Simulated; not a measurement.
# Calculated records

```
Tc of Zn (P6_3/mmc) from its phonons
1.0
     2.62047    0.00000    0.00000
    -1.31024    2.26940    0.00000
     0.00000    0.00000    5.20373
Zn
2
Direct
  0.33333 0.66667 0.25000
  0.66667 0.33333 0.75000
# method: DFT PBE, scalar-relativistic, plane waves, PAW
# program: unnamed code
# settings of one run: cutoff 420 eV, 12×12×6 k-mesh, Methfessel-Paxton occupations, smearing width 0.2 eV, 24×24×8 scattering mesh, 3×3×2 q-mesh
# cost: 8 runs, 16 min in all on 4 threads of Arm Neoverse V2, shared host (the runs of this entry)
# notes: Rows over the melting point describe no crystal. By the run’s own test λ is not converged in the fine mesh: it moves by 9 % between the two finest. The run’s transport test calls it not converged in the mesh; ρ(300 K) moves by 3 % in the component that moves most. μ* is a typed number, phonons are harmonic, and spin fluctuations are left out; at μ* = 0.13 McMillan’s formula turns 1 % in λ into about 2.1 % in Tc.
# meshes: q 3×3×2, k 12×12×6, scattering 24×24×8
# coupling constant λ: 0.864
# log mean phonon energy ħω_log: 6.51 meV
# Allen–Dynes Tc at μ* = 0.1: 4.36 K
# Allen–Dynes Tc at μ* = 0.13: 3.58 K
# anisotropic Eliashberg Tc at μ* = 0.1: 4.32 K
# anisotropic Eliashberg Tc at μ* = 0.13: 3.57 K
```

[Logs are printed without paths, hosts, clocks, repeated set-up lines and the standing remarks that a program may print on its own settings, such as how far it seeks lower states.]

[Hosts, paths, dates, database ids (printed as entryN), source tags and the programs' standing remarks are cut or masked in the printed files.]
